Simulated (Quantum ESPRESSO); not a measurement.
**MnRh: a ladder in the functional**

Aim: see how far moments and order energies of MnRh move with the functional, and what each rung costs.

Program: Quantum ESPRESSO 7.5. Level of theory: LDA; plane waves with GBRV 1.5 LDA potentials, no spin-orbit coupling (settings of the first rung). Results are calculated unless marked as measured.

Most raw output is cut from this account.

### Step 1. The structure

Symmetry: P4/mmm, No. 123, tetragonal system. Conventional cell: a = 2.779 Å, b = 2.779 Å, c = 3.560 Å, α = 90.00°, β = 90.00°, γ = 90.00°. Mn has 8 Rh at 2.65 Å and 4 Mn at 2.78 Å nearest. Rh has 8 Mn at 2.65 Å and 4 Rh at 2.78 Å nearest. Farther neighbours are not listed.

The cell comes from the Crystallography Open Database.

### Step 2. Rung 1, start ferro +

Input file pw.in:

```
&CONTROL
  calculation = 'scf'
  prefix = 'pwscf'
  outdir = './tmp'
  pseudo_dir = './pseudo'
  disk_io = 'nowf'
  tprnfor = .true.
  tstress = .true.
/
&SYSTEM
  ibrav = 0
  nat = 2
  ntyp = 2
  ecutwfc = 40
  ecutrho = 280
  nbnd = 24
  occupations = 'smearing'
  smearing = 'fd'
  degauss = 0.00999582
  nspin = 2
  starting_magnetization(1) = 0.2333
  starting_magnetization(2) = 0
/
&ELECTRONS
  conv_thr = 4d-09
  electron_maxstep = 150
  mixing_beta = 0.3
/
ATOMIC_SPECIES
Mn     54.9380 mn_lda_v1.5.uspp.F.UPF
Rh    102.9055 rh_lda_v1.4.uspp.F.UPF
CELL_PARAMETERS angstrom
   2.7789296501    0.0000000000    0.0000000000
   0.0000000000    2.7789296501    0.0000000000
   0.0000000000    0.0000000000    3.5600000000
ATOMIC_POSITIONS crystal
Mn      0.0000000000    0.0000000000    0.0000000000
Rh      0.5000000000    0.5000000000    0.5000000000
K_POINTS automatic
10 10 10 0 0 0
```

The run is started by

```sh
OMP_NUM_THREADS=1 mpirun -n 2 pw.x -nk 2 -in pw.in > pw.out
```

It took 54 s on 2 MPI ranks of Arm Neoverse V1, shared host; peak memory 0.25 GiB.

Spin moment in the atom's sphere by atom:

```
atom  spin moment in the atom's sphere (μB)
 Mn1                                   2.91
 Rh2                                   0.06
```

Numbers from this step:

| Property | Result |
| --- | --- |
| magnetization | 3.054 μB |
| final state | ferromagnetic |

### Step 3. Rung 1, start antiferro q=(1/2,1/2,1/2) +-

The wavevector q is in fractions of the reciprocal vectors of the crystal's primitive cell, as the cells of these inputs are built from it; moments change sign between cells as cos(2π q·R).

Input file pw.in:

```
&CONTROL
  calculation = 'scf'
  prefix = 'pwscf'
  outdir = './tmp'
  pseudo_dir = './pseudo'
  disk_io = 'nowf'
  tprnfor = .true.
  tstress = .true.
/
&SYSTEM
  ibrav = 0
  nat = 4
  ntyp = 3
  ecutwfc = 40
  ecutrho = 280
  nbnd = 39
  occupations = 'smearing'
  smearing = 'fd'
  degauss = 0.00999582
  nspin = 2
  starting_magnetization(1) = 0.2333
  starting_magnetization(2) = -0.2333
  starting_magnetization(3) = 0
/
&ELECTRONS
  conv_thr = 8d-09
  electron_maxstep = 150
  mixing_beta = 0.3
/
ATOMIC_SPECIES
Mn1    54.9380 mn_lda_v1.5.uspp.F.UPF
Mn2    54.9380 mn_lda_v1.5.uspp.F.UPF
Rh    102.9055 rh_lda_v1.4.uspp.F.UPF
CELL_PARAMETERS angstrom
   5.5578593002    0.0000000000    0.0000000000
   2.7789296501    2.7789296501    0.0000000000
   2.7789296501    0.0000000000    3.5600000000
ATOMIC_POSITIONS crystal
Mn1     0.0000000000    0.0000000000    0.0000000000
Mn2     0.5000000000    0.0000000000    0.0000000000
Rh      0.7500000000    0.5000000000    0.5000000000
Rh      0.2500000000    0.5000000000    0.5000000000
K_POINTS automatic
5 10 10 0 0 0
```

It took 2.6 min on 2 MPI ranks; peak memory 0.35 GiB; 5.1 min of CPU time.

Spin moment in the atom's sphere by atom:

```
atom  spin moment in the atom's sphere (μB)
 Mn1                                   2.88
 Mn2                                  -2.88
 Rh3                                   0.00
 Rh4                                   0.00
```

This step gave:

```
magnetization : 0 μB
final state   : antiferromagnetic
```

### Step 4. Rung 2, start ferro +

Input file pw.in:

```
&CONTROL
  calculation = 'scf'
  prefix = 'pwscf'
  outdir = './tmp'
  pseudo_dir = './pseudo'
  disk_io = 'nowf'
  tprnfor = .true.
  tstress = .true.
/
&SYSTEM
  ibrav = 0
  nat = 2
  ntyp = 2
  ecutwfc = 40
  ecutrho = 280
  nbnd = 24
  occupations = 'smearing'
  smearing = 'fd'
  degauss = 0.00999582
  nspin = 2
  starting_magnetization(1) = 0.2333
  starting_magnetization(2) = 0
/
&ELECTRONS
  conv_thr = 4d-09
  electron_maxstep = 150
  mixing_beta = 0.3
/
ATOMIC_SPECIES
Mn     54.9380 mn_pbesol_v1.5.uspp.F.UPF
Rh    102.9055 rh_pbesol_v1.4.uspp.F.UPF
CELL_PARAMETERS angstrom
   2.7789296501    0.0000000000    0.0000000000
   0.0000000000    2.7789296501    0.0000000000
   0.0000000000    0.0000000000    3.5600000000
ATOMIC_POSITIONS crystal
Mn      0.0000000000    0.0000000000    0.0000000000
Rh      0.5000000000    0.5000000000    0.5000000000
K_POINTS automatic
10 10 10 0 0 0
```

Wall time 53 s (2 MPI ranks); peak memory 0.25 GiB; 1.8 min of CPU time.

This step gave:

| Property | Result |
| --- | --- |
| magnetization | 3.361 μB |
| final state | ferromagnetic |
| largest moment | 3.199 μB |

### Step 5. Rung 2, start antiferro q=(1/2,1/2,1/2) +-

Input file pw.in:

```
&CONTROL
  calculation = 'scf'
  prefix = 'pwscf'
  outdir = './tmp'
  pseudo_dir = './pseudo'
  disk_io = 'nowf'
  tprnfor = .true.
  tstress = .true.
/
&SYSTEM
  ibrav = 0
  nat = 4
  ntyp = 3
  ecutwfc = 40
  ecutrho = 280
  nbnd = 39
  occupations = 'smearing'
  smearing = 'fd'
  degauss = 0.00999582
  nspin = 2
  starting_magnetization(1) = 0.2333
  starting_magnetization(2) = -0.2333
  starting_magnetization(3) = 0
/
&ELECTRONS
  conv_thr = 8d-09
  electron_maxstep = 150
  mixing_beta = 0.3
/
ATOMIC_SPECIES
Mn1    54.9380 mn_pbesol_v1.5.uspp.F.UPF
Mn2    54.9380 mn_pbesol_v1.5.uspp.F.UPF
Rh    102.9055 rh_pbesol_v1.4.uspp.F.UPF
CELL_PARAMETERS angstrom
   5.5578593002    0.0000000000    0.0000000000
   2.7789296501    2.7789296501    0.0000000000
   2.7789296501    0.0000000000    3.5600000000
ATOMIC_POSITIONS crystal
Mn1     0.0000000000    0.0000000000    0.0000000000
Mn2     0.5000000000    0.0000000000    0.0000000000
Rh      0.7500000000    0.5000000000    0.5000000000
Rh      0.2500000000    0.5000000000    0.5000000000
K_POINTS automatic
5 10 10 0 0 0
```

The job ended after 2.4 min (2 MPI ranks; peak memory 0.39 GiB; 4.9 min of CPU time).

Numbers from this step:

```yaml
magnetization: 0 μB
final_state: antiferromagnetic
largest_moment: 3.118 μB
```

### Step 6. Rung 3, start ferro +

Input file pw.in:

```
&CONTROL
  calculation = 'scf'
  prefix = 'pwscf'
  outdir = './tmp'
  pseudo_dir = './pseudo'
  disk_io = 'nowf'
  tprnfor = .true.
  tstress = .true.
/
&SYSTEM
  ibrav = 0
  nat = 2
  ntyp = 2
  ecutwfc = 40
  ecutrho = 280
  nbnd = 24
  occupations = 'smearing'
  smearing = 'fd'
  degauss = 0.00999582
  nspin = 2
  starting_magnetization(1) = 0.2333
  starting_magnetization(2) = 0
/
&ELECTRONS
  conv_thr = 4d-09
  electron_maxstep = 150
  mixing_beta = 0.3
/
ATOMIC_SPECIES
Mn     54.9380 mn_pbe_v1.5.uspp.F.UPF
Rh    102.9055 rh_pbe_v1.4.uspp.F.UPF
CELL_PARAMETERS angstrom
   2.7789296501    0.0000000000    0.0000000000
   0.0000000000    2.7789296501    0.0000000000
   0.0000000000    0.0000000000    3.5600000000
ATOMIC_POSITIONS crystal
Mn      0.0000000000    0.0000000000    0.0000000000
Rh      0.5000000000    0.5000000000    0.5000000000
K_POINTS automatic
10 10 10 0 0 0
```

Wall time 55 s (2 MPI ranks); peak memory 0.25 GiB; 1.8 min of CPU time.

Read from the output:

| Quantity | Value |
| --- | --- |
| magnetization | 3.402 μB |
| final state | ferromagnetic |
| largest moment | 3.240 μB |

### Step 7. Rung 3, start antiferro q=(1/2,1/2,1/2) +-

Input file pw.in:

```
&CONTROL
  calculation = 'scf'
  prefix = 'pwscf'
  outdir = './tmp'
  pseudo_dir = './pseudo'
  disk_io = 'nowf'
  tprnfor = .true.
  tstress = .true.
/
&SYSTEM
  ibrav = 0
  nat = 4
  ntyp = 3
  ecutwfc = 40
  ecutrho = 280
  nbnd = 39
  occupations = 'smearing'
  smearing = 'fd'
  degauss = 0.00999582
  nspin = 2
  starting_magnetization(1) = 0.2333
  starting_magnetization(2) = -0.2333
  starting_magnetization(3) = 0
/
&ELECTRONS
  conv_thr = 8d-09
  electron_maxstep = 150
  mixing_beta = 0.3
/
ATOMIC_SPECIES
Mn1    54.9380 mn_pbe_v1.5.uspp.F.UPF
Mn2    54.9380 mn_pbe_v1.5.uspp.F.UPF
Rh    102.9055 rh_pbe_v1.4.uspp.F.UPF
CELL_PARAMETERS angstrom
   5.5578593002    0.0000000000    0.0000000000
   2.7789296501    2.7789296501    0.0000000000
   2.7789296501    0.0000000000    3.5600000000
ATOMIC_POSITIONS crystal
Mn1     0.0000000000    0.0000000000    0.0000000000
Mn2     0.5000000000    0.0000000000    0.0000000000
Rh      0.7500000000    0.5000000000    0.5000000000
Rh      0.2500000000    0.5000000000    0.5000000000
K_POINTS automatic
5 10 10 0 0 0
```

It took 2.4 min on 2 MPI ranks; peak memory 0.4 GiB; 4.9 min of CPU time.

Read from the output:

* magnetization: 0 μB
* final state: antiferromagnetic
* largest moment: 3.165 μB

### Step 8. Rung 4, start ferro +

Input file pw.in:

```
&CONTROL
  calculation = 'scf'
  prefix = 'pwscf'
  outdir = './tmp'
  pseudo_dir = './pseudo'
  disk_io = 'nowf'
  tprnfor = .true.
  tstress = .true.
/
&SYSTEM
  ibrav = 0
  nat = 2
  ntyp = 2
  ecutwfc = 40
  ecutrho = 280
  nbnd = 24
  input_dft = 'wc'
  occupations = 'smearing'
  smearing = 'fd'
  degauss = 0.00999582
  nspin = 2
  starting_magnetization(1) = 0.2333
  starting_magnetization(2) = 0
/
&ELECTRONS
  conv_thr = 4d-09
  electron_maxstep = 150
  mixing_beta = 0.3
/
ATOMIC_SPECIES
Mn     54.9380 mn_pbe_v1.5.uspp.F.UPF
Rh    102.9055 rh_pbe_v1.4.uspp.F.UPF
CELL_PARAMETERS angstrom
   2.7789296501    0.0000000000    0.0000000000
   0.0000000000    2.7789296501    0.0000000000
   0.0000000000    0.0000000000    3.5600000000
ATOMIC_POSITIONS crystal
Mn      0.0000000000    0.0000000000    0.0000000000
Rh      0.5000000000    0.5000000000    0.5000000000
K_POINTS automatic
10 10 10 0 0 0
```

It took 55 s on 2 MPI ranks; peak memory 0.25 GiB; 1.8 min of CPU time.

This step gave:

- magnetization: 3.37 μB
- final state: ferromagnetic
- largest moment: 3.212 μB

### Step 9. Rung 4, start antiferro q=(1/2,1/2,1/2) +-

Input file pw.in:

```
&CONTROL
  calculation = 'scf'
  prefix = 'pwscf'
  outdir = './tmp'
  pseudo_dir = './pseudo'
  disk_io = 'nowf'
  tprnfor = .true.
  tstress = .true.
/
&SYSTEM
  ibrav = 0
  nat = 4
  ntyp = 3
  ecutwfc = 40
  ecutrho = 280
  nbnd = 39
  input_dft = 'wc'
  occupations = 'smearing'
  smearing = 'fd'
  degauss = 0.00999582
  nspin = 2
  starting_magnetization(1) = 0.2333
  starting_magnetization(2) = -0.2333
  starting_magnetization(3) = 0
/
&ELECTRONS
  conv_thr = 8d-09
  electron_maxstep = 150
  mixing_beta = 0.3
/
ATOMIC_SPECIES
Mn1    54.9380 mn_pbe_v1.5.uspp.F.UPF
Mn2    54.9380 mn_pbe_v1.5.uspp.F.UPF
Rh    102.9055 rh_pbe_v1.4.uspp.F.UPF
CELL_PARAMETERS angstrom
   5.5578593002    0.0000000000    0.0000000000
   2.7789296501    2.7789296501    0.0000000000
   2.7789296501    0.0000000000    3.5600000000
ATOMIC_POSITIONS crystal
Mn1     0.0000000000    0.0000000000    0.0000000000
Mn2     0.5000000000    0.0000000000    0.0000000000
Rh      0.7500000000    0.5000000000    0.5000000000
Rh      0.2500000000    0.5000000000    0.5000000000
K_POINTS automatic
5 10 10 0 0 0
```

Wall time 2.5 min (2 MPI ranks); peak memory 0.39 GiB.

Read from the output:

```yaml
magnetization: 0 μB
final_state: antiferromagnetic
largest_moment: 3.132 μB
```

### Step 10. Rung 5, start ferro +

Input file pw.in:

```
&CONTROL
  calculation = 'scf'
  prefix = 'pwscf'
  outdir = './tmp'
  pseudo_dir = './pseudo'
  disk_io = 'nowf'
  tprnfor = .true.
  tstress = .true.
/
&SYSTEM
  ibrav = 0
  nat = 2
  ntyp = 2
  ecutwfc = 40
  ecutrho = 280
  nbnd = 24
  input_dft = 'revpbe'
  occupations = 'smearing'
  smearing = 'fd'
  degauss = 0.00999582
  nspin = 2
  starting_magnetization(1) = 0.2333
  starting_magnetization(2) = 0
/
&ELECTRONS
  conv_thr = 4d-09
  electron_maxstep = 150
  mixing_beta = 0.3
/
ATOMIC_SPECIES
Mn     54.9380 mn_pbe_v1.5.uspp.F.UPF
Rh    102.9055 rh_pbe_v1.4.uspp.F.UPF
CELL_PARAMETERS angstrom
   2.7789296501    0.0000000000    0.0000000000
   0.0000000000    2.7789296501    0.0000000000
   0.0000000000    0.0000000000    3.5600000000
ATOMIC_POSITIONS crystal
Mn      0.0000000000    0.0000000000    0.0000000000
Rh      0.5000000000    0.5000000000    0.5000000000
K_POINTS automatic
10 10 10 0 0 0
```

Run time: 55 s. Hardware: 2 MPI ranks; peak memory 0.25 GiB; 1.8 min of CPU time.

Numbers from this step:

```
magnetization  : 3.446 μB
final state    : ferromagnetic
largest moment : 3.282 μB
```

### Step 11. Rung 5, start antiferro q=(1/2,1/2,1/2) +-

Input file pw.in:

```
&CONTROL
  calculation = 'scf'
  prefix = 'pwscf'
  outdir = './tmp'
  pseudo_dir = './pseudo'
  disk_io = 'nowf'
  tprnfor = .true.
  tstress = .true.
/
&SYSTEM
  ibrav = 0
  nat = 4
  ntyp = 3
  ecutwfc = 40
  ecutrho = 280
  nbnd = 39
  input_dft = 'revpbe'
  occupations = 'smearing'
  smearing = 'fd'
  degauss = 0.00999582
  nspin = 2
  starting_magnetization(1) = 0.2333
  starting_magnetization(2) = -0.2333
  starting_magnetization(3) = 0
/
&ELECTRONS
  conv_thr = 8d-09
  electron_maxstep = 150
  mixing_beta = 0.3
/
ATOMIC_SPECIES
Mn1    54.9380 mn_pbe_v1.5.uspp.F.UPF
Mn2    54.9380 mn_pbe_v1.5.uspp.F.UPF
Rh    102.9055 rh_pbe_v1.4.uspp.F.UPF
CELL_PARAMETERS angstrom
   5.5578593002    0.0000000000    0.0000000000
   2.7789296501    2.7789296501    0.0000000000
   2.7789296501    0.0000000000    3.5600000000
ATOMIC_POSITIONS crystal
Mn1     0.0000000000    0.0000000000    0.0000000000
Mn2     0.5000000000    0.0000000000    0.0000000000
Rh      0.7500000000    0.5000000000    0.5000000000
Rh      0.2500000000    0.5000000000    0.5000000000
K_POINTS automatic
5 10 10 0 0 0
```

It took 2.3 min on 2 MPI ranks; peak memory 0.35 GiB; 4.5 min of CPU time.

This step gave:

* magnetization: 0 μB
* final state: antiferromagnetic
* largest moment: 3.209 μB

### Step 12. Rung 6, start ferro +

Input file pw.in:

```
&CONTROL
  calculation = 'scf'
  prefix = 'pwscf'
  outdir = './tmp'
  pseudo_dir = './pseudo'
  disk_io = 'nowf'
  tprnfor = .true.
  tstress = .true.
/
&SYSTEM
  ibrav = 0
  nat = 2
  ntyp = 2
  ecutwfc = 40
  ecutrho = 280
  nbnd = 24
  input_dft = 'rpbe'
  occupations = 'smearing'
  smearing = 'fd'
  degauss = 0.00999582
  nspin = 2
  starting_magnetization(1) = 0.2333
  starting_magnetization(2) = 0
/
&ELECTRONS
  conv_thr = 4d-09
  electron_maxstep = 150
  mixing_beta = 0.3
/
ATOMIC_SPECIES
Mn     54.9380 mn_pbe_v1.5.uspp.F.UPF
Rh    102.9055 rh_pbe_v1.4.uspp.F.UPF
CELL_PARAMETERS angstrom
   2.7789296501    0.0000000000    0.0000000000
   0.0000000000    2.7789296501    0.0000000000
   0.0000000000    0.0000000000    3.5600000000
ATOMIC_POSITIONS crystal
Mn      0.0000000000    0.0000000000    0.0000000000
Rh      0.5000000000    0.5000000000    0.5000000000
K_POINTS automatic
10 10 10 0 0 0
```

Wall time 54 s (2 MPI ranks); peak memory 0.25 GiB.

Read from the output:

```
magnetization  : 3.459 μB
final state    : ferromagnetic
largest moment : 3.294 μB
```

### Step 13. Rung 6, start antiferro q=(1/2,1/2,1/2) +-

Input file pw.in:

```
&CONTROL
  calculation = 'scf'
  prefix = 'pwscf'
  outdir = './tmp'
  pseudo_dir = './pseudo'
  disk_io = 'nowf'
  tprnfor = .true.
  tstress = .true.
/
&SYSTEM
  ibrav = 0
  nat = 4
  ntyp = 3
  ecutwfc = 40
  ecutrho = 280
  nbnd = 39
  input_dft = 'rpbe'
  occupations = 'smearing'
  smearing = 'fd'
  degauss = 0.00999582
  nspin = 2
  starting_magnetization(1) = 0.2333
  starting_magnetization(2) = -0.2333
  starting_magnetization(3) = 0
/
&ELECTRONS
  conv_thr = 8d-09
  electron_maxstep = 150
  mixing_beta = 0.3
/
ATOMIC_SPECIES
Mn1    54.9380 mn_pbe_v1.5.uspp.F.UPF
Mn2    54.9380 mn_pbe_v1.5.uspp.F.UPF
Rh    102.9055 rh_pbe_v1.4.uspp.F.UPF
CELL_PARAMETERS angstrom
   5.5578593002    0.0000000000    0.0000000000
   2.7789296501    2.7789296501    0.0000000000
   2.7789296501    0.0000000000    3.5600000000
ATOMIC_POSITIONS crystal
Mn1     0.0000000000    0.0000000000    0.0000000000
Mn2     0.5000000000    0.0000000000    0.0000000000
Rh      0.7500000000    0.5000000000    0.5000000000
Rh      0.2500000000    0.5000000000    0.5000000000
K_POINTS automatic
5 10 10 0 0 0
```

Wall time 2.4 min (2 MPI ranks); peak memory 0.32 GiB; 4.9 min of CPU time.

Numbers from this step:

| Item | Value |
| --- | --- |
| magnetization | 0 μB |
| final state | antiferromagnetic |
| largest moment | 3.223 μB |

### Step 14. An input with a fault

As a test, an input with a fault in it is run.

Input file pw.in:

```
&CONTROL
  calculation = 'scf'
  prefix = 'pwscf'
  outdir = './tmp'
  pseudo_dir = './pseudo'
  disk_io = 'nowf'
  tprnfor = .true.
  tstress = .true.
/
&SYSTEM
  ibrav = 0
  nat = 2
  ntyp = 2
  ecutwfc = 8
  ecutrho = 280
  nbnd = 24
  input_dft = 'wc'
  occupations = 'smearing'
  smearing = 'fd'
  degauss = 0.00999582
  nspin = 2
  starting_magnetization(1) = 0.2333
  starting_magnetization(2) = 0
/
&ELECTRONS
  conv_thr = 4d-09
  electron_maxstep = 60
  mixing_beta = 0.3
/
ATOMIC_SPECIES
Mn     54.9380 mn_pbe_v1.5.uspp.F.UPF
Rh    102.9055 rh_pbe_v1.4.uspp.F.UPF
CELL_PARAMETERS angstrom
   2.7789296501    0.0000000000    0.0000000000
   0.0000000000    2.7789296501    0.0000000000
   0.0000000000    0.0000000000    3.5600000000
ATOMIC_POSITIONS crystal
Mn      0.0000000000    0.0000000000    0.0000000000
Rh      0.5000000000    0.5000000000    0.5000000000
K_POINTS automatic
10 10 10 0 0 0
```

Run time: 11 s. Hardware: 2 MPI ranks; peak memory 0.18 GiB.

The run converged, but its input is faulty, so its numbers are not to be trusted.

The fault in the input: a cutoff far too low.

### Step 15. Side by side

Ladder, by row:

```
rung  functional       potentials  state from the first start  state from the second start  second less first (meV a seeded atom)  moment, first (μB)  moment, second (μB)  CPU time (s)
   1         LDA     GBRV 1.5 LDA               ferromagnetic            antiferromagnetic                                 -181.3               2.908                 2.88         412.9
   2      PBEsol  GBRV 1.5 PBEsol               ferromagnetic            antiferromagnetic                                 -174.3               3.199                3.118         397.4
   3         PBE     GBRV 1.5 PBE               ferromagnetic            antiferromagnetic                                 -172.5                3.24                3.165         402.9
   4          WC     GBRV 1.5 PBE               ferromagnetic            antiferromagnetic                                 -176.2               3.212                3.132         405.8
   5      revPBE     GBRV 1.5 PBE               ferromagnetic            antiferromagnetic                                 -169.8               3.282                3.209         381.7
   6        RPBE     GBRV 1.5 PBE               ferromagnetic            antiferromagnetic                                 -168.8               3.294                3.223         400.1
```

### Step 16. What came out

```
range of the largest moment, first start : 2.91 to 3.29 μB; second start 2.88 to 3.22 μB
range of CPU time                        : 6.4 min to 6.9 min
range of the energy difference           : -181 to -169 meV a seeded atom
```

For the first start the functionals give moments from 2.91 to 3.29 μB; all use the same cell, so differences in their own lattice constants don't enter. Rungs 4, 5 and 6 use pseudopotentials made with another functional. Energies are free energies at an electronic temperature of 1580 K, which lowers moments and differences where the moments are itinerant.

[Logs and program files are shortened in this print: banners, set-up blocks, solver, clock and traceback lines can be left out without a mark of their own.]

[Logs are printed without paths, hosts, clocks, repeated set-up lines and the standing remarks that a program may print on its own settings, such as how far it seeks lower states.]

[Hosts, paths, dates, database ids (printed as entryN), source tags and the programs' standing remarks are cut or masked in the printed files.]

[Where a cell is said to come from a database of computed structures, the database is the Materials Project.]
